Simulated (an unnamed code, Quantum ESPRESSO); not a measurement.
# AlN (P6_3mc): modes at Γ and the response to a field, part 2 of 4

Which modes does AlN (P6_3mc) have at the zone centre?

Quantum ESPRESSO 7.5; DFT PBE, scalar-relativistic, plane waves, GBRV ultrasoft pseudopotentials.

So far. Step 2 (A first look): A gap of 4.2 eV opens on this mesh, so the crystal is taken as an insulator; the start stands at 4.2 GPa. Step 4 (Ground state): The cell stands at -0.0093 GPa, close enough for phonons. The relaxed cell has a = 3.132, c = 5.025 Å (conventional setting).

The database entry behind the starting cell differs from later determinations by our own check (inner coordinate u about 0.002 short), so it need not match the best structure at ambient conditions.

### 5. Linear response at Γ

At q = 0 one unit cell holds all displacements; symmetry groups them into irreducible representations that are solved one by one. The response to a field gives ε∞ and the Born charges, which polar modes need.

ph.in

```
phonons
 &inputph
    prefix='x',
    outdir='./tmp',
    fildyn='g.dyn',
    tr2_ph=1.0d-18,
    epsil=.true.,
 /
0.000000000 0.000000000 0.000000000
```

Command:

```bash
$ OMP_NUM_THREADS=1 mpirun -n 4 ph.x -nk 4 -in ph.in > ph.out
```

The log of the run:

```text
[banners, grids, parts of the stress and lines that vanish by symmetry left out]
[banner, memory and clock lines left out]
Program PHONON v.7.5

     ./tmp/x.save/

     IMPORTANT: XC functional enforced from input :
     Exchange-correlation= PBE
                           (   1   4   3   4   0   0   0)
     Any further DFT definition will be discarded
     Please, verify this is what you really want

     G-vector sticks info

     Reading collected, re-writing distributed wavefunctions in ./tmp/

     Number and degeneracy of irreps per q-point
       N         xq(1)         xq(2)         xq(3)   N irreps
       1   0.000000000   0.000000000   0.000000000       8
        1   1   1   1   2   2   2   2

     Calculation of q =    0.0000000   0.0000000   0.0000000

     phonons

     bravais-lattice index     =            4
     lattice parameter (alat)  =       5.9190  a.u.
     unit-cell volume          =     288.0823 (a.u.)^3
     number of atoms/cell      =            4
     number of atomic types    =            2
     kinetic-energy cut-off    =      45.0000  Ry
     charge density cut-off    =     270.0000  Ry
     convergence threshold     =      1.0E-18
     beta                      =       0.7000
     number of iterations used =            4
     Exchange-correlation= PBE
                           (   1   4   3   4   0   0   0)

     celldm(1)=    5.91895  celldm(2)=    0.00000  celldm(3)=    1.60417
     celldm(4)=    0.00000  celldm(5)=    0.00000  celldm(6)=    0.00000

     crystal axes: (cart. coord. in units of alat)
               a(1) = (  1.0000  0.0000  0.0000 )
               a(2) = ( -0.5000  0.8660  0.0000 )
               a(3) = (  0.0000  0.0000  1.6042 )

     reciprocal axes: (cart. coord. in units 2 pi/alat)
               b(1) = (  1.0000  0.5774 -0.0000 )
               b(2) = (  0.0000  1.1547  0.0000 )
               b(3) = (  0.0000 -0.0000  0.6234 )

     Atoms inside the unit cell:

     Cartesian axes

     site n.  atom      mass           positions (alat units)
        1  Al     26.9815   tau(    1) = (   -0.00000    0.57735   -0.00108  )
        2  Al     26.9815   tau(    2) = (    0.50000    0.28868    0.80101  )
        3  N      14.0070   tau(    3) = (   -0.00000    0.57735    0.61067  )
        4  N      14.0070   tau(    4) = (    0.50000    0.28868    1.41275  )

     Computing dynamical matrix for
                    q = (   0.0000000   0.0000000   0.0000000 )

     13 Sym.Ops. (with q -> -q+G )

     G cutoff =  239.6039  (  21625 G-vectors)     FFT grid: ( 32, 32, 50)
     G cutoff =  159.7359  (  11753 G-vectors)  smooth grid: ( 25, 25, 48)
     number of k points=    36
                       cart. coord. in units 2pi/alat
        k(    1) = (   0.0000000   0.0000000   0.0000000), wk =   0.0061728
        k(    2) = (   0.0000000   0.0000000   0.1558436), wk =   0.0123457
        k(    3) = (   0.0000000   0.0000000  -0.3116872), wk =   0.0061728
        [... further k-points left out ...]

     PseudoPot. # 1 for Al read from file:
     ./pseudo/Al.upf
     Pseudo is Ultrasoft + core correction, Zval =  3.0
     Using radial grid of  893 points,  3 beta functions with:
                l(1) =   0
                l(2) =   1
                l(3) =   2
     Q(r) pseudized with  8 coefficients,  rinner =    0.900   0.900   0.900
                                                       0.900   0.900

     PseudoPot. # 2 for N  read from file:
     ./pseudo/N.upf
     Pseudo is Ultrasoft + core correction, Zval =  5.0
     Using radial grid of  729 points,  4 beta functions with:
                l(1) =   0
                l(2) =   0
                l(3) =   1
                l(4) =   1
     Q(r) pseudized with  8 coefficients,  rinner =    0.900   0.900   0.900

     Mode symmetry, C_6v (6mm)  point group:

     Electric field:
     Dielectric constant
     Born effective charges as d Force / d E

     Atomic displacements:
     There are    8 irreducible representations

     Representation     1      1 modes -  To be done

     Representation     2      1 modes -  To be done

     Representation     3      1 modes -  To be done

     Representation     4      1 modes -  To be done

     Representation     5      2 modes -  To be done

     Representation     6      2 modes -  To be done

     Representation     7      2 modes -  To be done

     Representation     8      2 modes -  To be done

     Alpha used in Ewald sum =   2.7000

     Electric Fields Calculation

      thresh= 1.000E-02 alpha_mix =  0.700 |ddv_scf|^2 =  6.025E-08

      thresh= 2.454E-05 alpha_mix =  0.700 |ddv_scf|^2 =  2.275E-09

      thresh= 4.769E-06 alpha_mix =  0.700 |ddv_scf|^2 =  4.274E-10

      thresh= 2.067E-06 alpha_mix =  0.700 |ddv_scf|^2 =  1.623E-10

      thresh= 1.274E-06 alpha_mix =  0.700 |ddv_scf|^2 =  5.102E-13

      thresh= 7.143E-08 alpha_mix =  0.700 |ddv_scf|^2 =  1.431E-15

      thresh= 3.783E-09 alpha_mix =  0.700 |ddv_scf|^2 =  9.427E-17

      thresh= 9.709E-10 alpha_mix =  0.700 |ddv_scf|^2 =  1.416E-18

      thresh= 1.190E-10 alpha_mix =  0.700 |ddv_scf|^2 =  2.737E-20

     End of electric fields calculation

          Dielectric constant in cartesian axis

          (       4.490239866      -0.000000000       0.000000000 )
          (      -0.000000000       4.490239866       0.000000000 )
          (       0.000000000      -0.000000000       4.708444835 )

          Effective charges (d Force / dE) in cartesian axis without acoustic sum rule applied (asr)

           atom    1  Al    Mean Z*:        2.58615
      Ex  (        2.53393        0.00000       -0.00000 )
      Ey  (        0.00000        2.53393        0.00000 )
      Ez  (        0.00000        0.00000        2.69060 )
           atom    2  Al    Mean Z*:        2.58615
      Ex  (        2.53393        0.00000        0.00000 )
      Ey  (       -0.00000        2.53393        0.00000 )
      Ez  (        0.00000        0.00000        2.69060 )
           atom    3  N     Mean Z*:       -2.58792
      Ex  (       -2.53592       -0.00000       -0.00000 )
      Ey  (        0.00000       -2.53592       -0.00000 )
      Ez  (        0.00000        0.00000       -2.69191 )
           atom    4  N     Mean Z*:       -2.58792
      Ex  (       -2.53592        0.00000        0.00000 )
      Ey  (        0.00000       -2.53592       -0.00000 )
      Ez  (       -0.00000       -0.00000       -2.69191 )

          Effective charges Sum: Mean:       -0.00353
             -0.00398       -0.00000       -0.00000
             -0.00000       -0.00398       -0.00000
             -0.00000       -0.00000       -0.00262

          Effective charges (d Force / dE) in cartesian axis with asr applied:
           atom    1  Al    Mean Z*:        2.58704
      E*x (        2.53493        0.00000       -0.00000 )
      E*y (        0.00000        2.53493        0.00000 )
      E*z (        0.00000        0.00000        2.69125 )
           atom    2  Al    Mean Z*:        2.58704
      E*x (        2.53493        0.00000        0.00000 )
      E*y (       -0.00000        2.53493        0.00000 )
      E*z (        0.00000        0.00000        2.69125 )
           atom    3  N     Mean Z*:       -2.58704
      E*x (       -2.53493       -0.00000       -0.00000 )
      E*y (        0.00000       -2.53493       -0.00000 )
      E*z (        0.00000        0.00000       -2.69125 )
           atom    4  N     Mean Z*:       -2.58704
      E*x (       -2.53493        0.00000        0.00000 )
      E*y (        0.00000       -2.53493       -0.00000 )
      E*z (       -0.00000       -0.00000       -2.69125 )

     Representation #   1 mode #   1

     Self-consistent Calculation

      thresh= 1.000E-02 alpha_mix =  0.700 |ddv_scf|^2 =  2.190E-06

      thresh= 1.480E-04 alpha_mix =  0.700 |ddv_scf|^2 =  1.427E-08

      thresh= 1.194E-05 alpha_mix =  0.700 |ddv_scf|^2 =  1.603E-10

      thresh= 1.266E-06 alpha_mix =  0.700 |ddv_scf|^2 =  7.714E-11

      thresh= 8.783E-07 alpha_mix =  0.700 |ddv_scf|^2 =  1.569E-13

[...]
End of self-consistent calculation

     Convergence has been achieved

     Representation #   2 mode #   2

     Self-consistent Calculation

[...]
End of self-consistent calculation

     Convergence has been achieved

     Representation #   3 mode #   3

     Self-consistent Calculation

[...]
End of self-consistent calculation

     Convergence has been achieved

     Representation #   4 mode #   4

     Self-consistent Calculation

[...]
End of self-consistent calculation

     Convergence has been achieved

     Representation #   5 modes #   5   6

     Self-consistent Calculation

[...]
End of self-consistent calculation

     Convergence has been achieved

     Representation #   6 modes #   7   8

     Self-consistent Calculation

[...]
End of self-consistent calculation

     Convergence has been achieved

     Representation #   7 modes #   9  10

     Self-consistent Calculation

[...]
End of self-consistent calculation

     Convergence has been achieved

     Representation #   8 modes #  11  12

     Self-consistent Calculation

      thresh= 1.000E-02 alpha_mix =  0.700 |ddv_scf|^2 =  6.971E-07

      thresh= 8.349E-05 alpha_mix =  0.700 |ddv_scf|^2 =  7.641E-09

      thresh= 8.741E-06 alpha_mix =  0.700 |ddv_scf|^2 =  1.863E-11

      thresh= 4.317E-07 alpha_mix =  0.700 |ddv_scf|^2 =  8.181E-14

      thresh= 2.860E-08 alpha_mix =  0.700 |ddv_scf|^2 =  1.630E-15

      thresh= 4.037E-09 alpha_mix =  0.700 |ddv_scf|^2 =  4.695E-17

      thresh= 6.852E-10 alpha_mix =  0.700 |ddv_scf|^2 =  1.420E-19

     End of self-consistent calculation

     Convergence has been achieved

     Number of q in the star =    1
     List of q in the star:
          1   0.000000000   0.000000000   0.000000000

          Dielectric constant in cartesian axis

          (       4.490239866      -0.000000000       0.000000000 )
          (      -0.000000000       4.490239866       0.000000000 )
          (       0.000000000      -0.000000000       4.708444835 )

          Effective charges (d Force / dE) in cartesian axis without acoustic sum rule applied (asr)

           atom    1  Al    Mean Z*:        2.58615
      Ex  (        2.53393        0.00000       -0.00000 )
      Ey  (        0.00000        2.53393        0.00000 )
      Ez  (        0.00000        0.00000        2.69060 )
           atom    2  Al    Mean Z*:        2.58615
      Ex  (        2.53393        0.00000        0.00000 )
      Ey  (       -0.00000        2.53393        0.00000 )
      Ez  (        0.00000        0.00000        2.69060 )
           atom    3  N     Mean Z*:       -2.58792
      Ex  (       -2.53592       -0.00000       -0.00000 )
      Ey  (        0.00000       -2.53592       -0.00000 )
      Ez  (        0.00000        0.00000       -2.69191 )
           atom    4  N     Mean Z*:       -2.58792
      Ex  (       -2.53592        0.00000        0.00000 )
      Ey  (        0.00000       -2.53592       -0.00000 )
      Ez  (       -0.00000       -0.00000       -2.69191 )

          Effective charges Sum: Mean:       -0.00353
             -0.00398       -0.00000       -0.00000
             -0.00000       -0.00398       -0.00000
             -0.00000       -0.00000       -0.00262

          Effective charges (d Force / dE) in cartesian axis with asr applied:
           atom    1  Al    Mean Z*:        2.58704
      E*x (        2.53493        0.00000       -0.00000 )
      E*y (        0.00000        2.53493        0.00000 )
      E*z (        0.00000        0.00000        2.69125 )
           atom    2  Al    Mean Z*:        2.58704
      E*x (        2.53493        0.00000        0.00000 )
      E*y (       -0.00000        2.53493        0.00000 )
      E*z (        0.00000        0.00000        2.69125 )
           atom    3  N     Mean Z*:       -2.58704
      E*x (       -2.53493       -0.00000       -0.00000 )
      E*y (        0.00000       -2.53493       -0.00000 )
      E*z (        0.00000        0.00000       -2.69125 )
           atom    4  N     Mean Z*:       -2.58704
      E*x (       -2.53493        0.00000        0.00000 )
      E*y (        0.00000       -2.53493       -0.00000 )
      E*z (       -0.00000       -0.00000       -2.69125 )

     Diagonalizing the dynamical matrix

     q = (    0.000000000   0.000000000   0.000000000 )

 **************************************************************************
     freq (    1) =      -0.625092 [THz] =     -20.850834 [cm-1]
     freq (    2) =       0.094344 [THz] =       3.146966 [cm-1]
     freq (    3) =       0.094344 [THz] =       3.146966 [cm-1]
     freq (    4) =       7.069891 [THz] =     235.826171 [cm-1]
     freq (    5) =       7.069891 [THz] =     235.826171 [cm-1]
     freq (    6) =      16.066663 [THz] =     535.926195 [cm-1]
     freq (    7) =      17.842013 [THz] =     595.145485 [cm-1]
     freq (    8) =      19.067386 [THz] =     636.019529 [cm-1]
     freq (    9) =      19.067386 [THz] =     636.019529 [cm-1]
     freq (   10) =      19.445018 [THz] =     648.615970 [cm-1]
     freq (   11) =      19.445018 [THz] =     648.615970 [cm-1]
     freq (   12) =      21.152362 [THz] =     705.566835 [cm-1]
 **************************************************************************

     Mode symmetry, C_6v (6mm)  point group:

     freq (   1-   1) =        -20.9  [cm-1]   --> A_1             I+R
     freq (   2-   3) =          3.1  [cm-1]   --> E_1             I+R
     freq (   4-   5) =        235.8  [cm-1]   --> E_2             R
     freq (   6-   6) =        535.9  [cm-1]   --> B_1
     freq (   7-   7) =        595.1  [cm-1]   --> A_1             I+R
     freq (   8-   9) =        636.0  [cm-1]   --> E_2             R
     freq (  10-  11) =        648.6  [cm-1]   --> E_1             I+R
     freq (  12-  12) =        705.6  [cm-1]   --> B_1
```

Numbers from this step:

| Property | Result |
| --- | --- |
| miss of the charge sum rule | 0.003980 e |
| largest acoustic frequency at the zone centre before the sum rule | -20.85 cm⁻¹ |
| highest optical zone-centre mode (no LO-TO term) | 705.6 cm⁻¹ |
| lowest optical zone-centre mode | 235.8 cm⁻¹ |
| mean high-frequency dielectric constant | 4.563 |
| largest Born charge in size (third of the trace) | 2.588 e |

Born charge (rows field, columns displacement), before the sum rule (e), principal values of the symmetric part by kind of site:

```tsv
atom	atoms with these values	low	middle	high	mean
Al1	2	2.53	2.53	2.69	2.59
N3	2	-2.69	-2.54	-2.54	-2.59
```

In full for N3:

```
-2.54  0.00  0.00
 0.00 -2.54  0.00
 0.00  0.00 -2.69
```

High-frequency dielectric tensor:

```
4.49 0.00 0.00
0.00 4.49 0.00
0.00 0.00 4.71
```

The acoustic modes at Γ come out as far as 20.9 cm⁻¹ from zero, where they should vanish, a sizeable error of basis and grid; the Born charges miss their sum rule by 0.0040 e, which is good.

### 6. Modes with the sum rule

A rigid shift of the crystal must cost nothing, but grids and finite bases break this; the acoustic sum rule is imposed before the matrix is diagonalised again. With Born charges the intensities follow, and the static dielectric tensor.

dynmat.in

```
 &input
    fildyn='g.dyn',
    asr='simple',
    fileig='dynmat.eig',
    lperm=.true.,
 /
```

Command:

```bash
$ dynmat.x -in dynmat.in > dynmat.out
```

The log of the run:

```text
[banner, memory and clock lines left out]
Program DYNMAT v.7.5

     Reading Dynamical Matrix from file g.dyn
     ...Force constants read
     ...epsilon and Z* read
     A direction for q was not specified:TO-LO splitting will be absent

     Polarizability (A^3 units)
     multiply by 0.457110 for Clausius-Mossotti correction
        11.856741   -0.000000    0.000000
        -0.000000   11.856741   -0.000000
         0.000000    0.000000   12.598008

     IR activities are in (D/A)^2/amu units

# mode   [cm-1]    [THz]      IR
    1     -0.00   -0.0000    0.0000
    2     -0.00   -0.0000    0.0000
    3     -0.00   -0.0000    0.0000
    4    235.80    7.0693    0.0000
    5    235.80    7.0693    0.0000
    6    536.32   16.0785    0.0000
    7    595.52   17.8533   36.2459
    8    636.01   19.0672    0.0000
    9    636.01   19.0672    0.0000
   10    648.61   19.4448   32.1573
   11    648.61   19.4448   32.1573
   12    705.89   21.1621    0.0000

Electronic dielectric permittivity tensor (relative, adimensional)
         4.490240   -0.000000    0.000000
        -0.000000    4.490240   -0.000000
         0.000000    0.000000    4.708445

 ... with zone-center polar mode contributions
         8.309224   -0.000000    0.000000
        -0.000000    8.309224    0.000000
         0.000000    0.000000    9.814654

28 [cm-1]
[end of the log left out, with the tail of the file of modes that dynmat.x writes under the same name]
```

Numbers from this step:

| Property | Result |
| --- | --- |
| highest optical zone-centre mode (no LO-TO term) | 705.9 cm⁻¹ |
| mean static dielectric constant | 8.811 |

Unit eigenvectors of the mass-weighted matrix after the sum rule; no LO-TO term. The modes at Γ (shares of kinetic energy by element, %):

```tsv
mode	frequency (cm⁻¹)	symmetry	Al %	N %
1	0.0	acoustic	66	34
2	0.0	acoustic	66	34
3	0.0	acoustic	66	34
4	235.8	E2	71	29
5	235.8	E2	71	29
6	536.3	B1	100	0
7	595.5	A1	34	66
8	636.0	E2	29	71
9	636.0	E2	29	71
10	648.6	E1	34	66
11	648.6	E1	34	66
12	705.9	B1	0	100
```

Displacements in mode 4 (235.8 cm⁻¹), the largest set to 1:
```
Al1  1.00 -0.11  0.00
Al2 -1.00  0.11  0.00
N3  -0.89  0.10  0.00
N4   0.89 -0.10  0.00
```

Displacements in mode 6 (536.3 cm⁻¹), the largest set to 1:
```
Al1  0.00  0.00  1.00
Al2  0.00  0.00 -1.00
N3   0.00  0.00 -0.01
N4   0.00  0.00  0.01
```

Degenerate modes summed, no LO-TO term. Infrared lines, with heights relative to the strongest:

```tsv
position (cm⁻¹)	lines merged	label	IR intensity, relative
236	2	E2	0.0
536	1	B1	0.0
596	1	A1	56
636	2	E2	0.0
649	2	E1	100
706	1	B1	0.0
```

Static dielectric tensor (ions relaxed, fixed cell):

```
8.31 0.00 0.00
0.00 8.31 0.00
0.00 0.00 9.81
```

The rule also moves an optical mode by 0.4 cm⁻¹.

### 7. Sum rules set otherwise (asr no)

Without the rule the raw error of the acoustic modes shows.

dynmat.in

```
 &input
    fildyn='g.dyn',
    asr='no',
    fileig='dynmat.eig',
    lperm=.true.,
 /
```

Command:

```bash
$ dynmat.x -in dynmat.in > dynmat.out
```

The log of the run:

```text
[banner, memory and clock lines left out]
Program DYNMAT v.7.5

     Reading Dynamical Matrix from file g.dyn
     ...Force constants read
     ...epsilon and Z* read
     A direction for q was not specified:TO-LO splitting will be absent

     Polarizability (A^3 units)
     multiply by 0.457110 for Clausius-Mossotti correction
        11.856741   -0.000000    0.000000
        -0.000000   11.856741   -0.000000
         0.000000    0.000000   12.598008

     IR activities are in (D/A)^2/amu units

# mode   [cm-1]    [THz]      IR
    1    -20.85   -0.6251    0.0000
    2      3.15    0.0944    0.0000
    3      3.15    0.0944    0.0000
    4    235.83    7.0699    0.0000
    5    235.83    7.0699    0.0000
    6    535.93   16.0667    0.0000
    7    595.15   17.8420   36.2515
    8    636.02   19.0674    0.0000
    9    636.02   19.0674    0.0000
   10    648.62   19.4450   32.1653
   11    648.62   19.4450   32.1653
   12    705.57   21.1524    0.0000

Electronic dielectric permittivity tensor (relative, adimensional)
         4.490240   -0.000000    0.000000
        -0.000000    4.490240   -0.000000
         0.000000    0.000000    4.708445

 ... with zone-center polar mode contributions
         8.310088    0.000000   -0.000000
         0.000000    8.310088    0.000000
        -0.000000    0.000000    9.821880

82 [cm-1]
[end of the log left out, with the tail of the file of modes that dynmat.x writes under the same name]
```

Read from the output:

| Quantity | Value |
| --- | --- |
| highest optical zone-centre mode (no LO-TO term) | 705.6 cm⁻¹ |
| mean static dielectric constant | 8.814 |

Zone-centre frequencies as printed; negative means imaginary. Modes:

```tsv
mode	frequency (cm⁻¹)
1	-20.85
2	3.15
3	3.15
4	235.8
5	235.8
6	535.9
7	595.1
8	636
9	636
10	648.6
11	648.6
12	705.6
```

Against the first rule no mode moves by more than 20.9 cm⁻¹.

[end of part 2 of 4]

[Host names and launcher messages were left out of these logs when they were recorded.]

[Logs are printed without paths, hosts, clocks, repeated set-up lines and the standing remarks that a program may print on its own settings, such as how far it seeks lower states.]

[Hosts, paths, dates, database ids (printed as entryN), source tags and the programs' standing remarks are cut or masked in the printed files.]
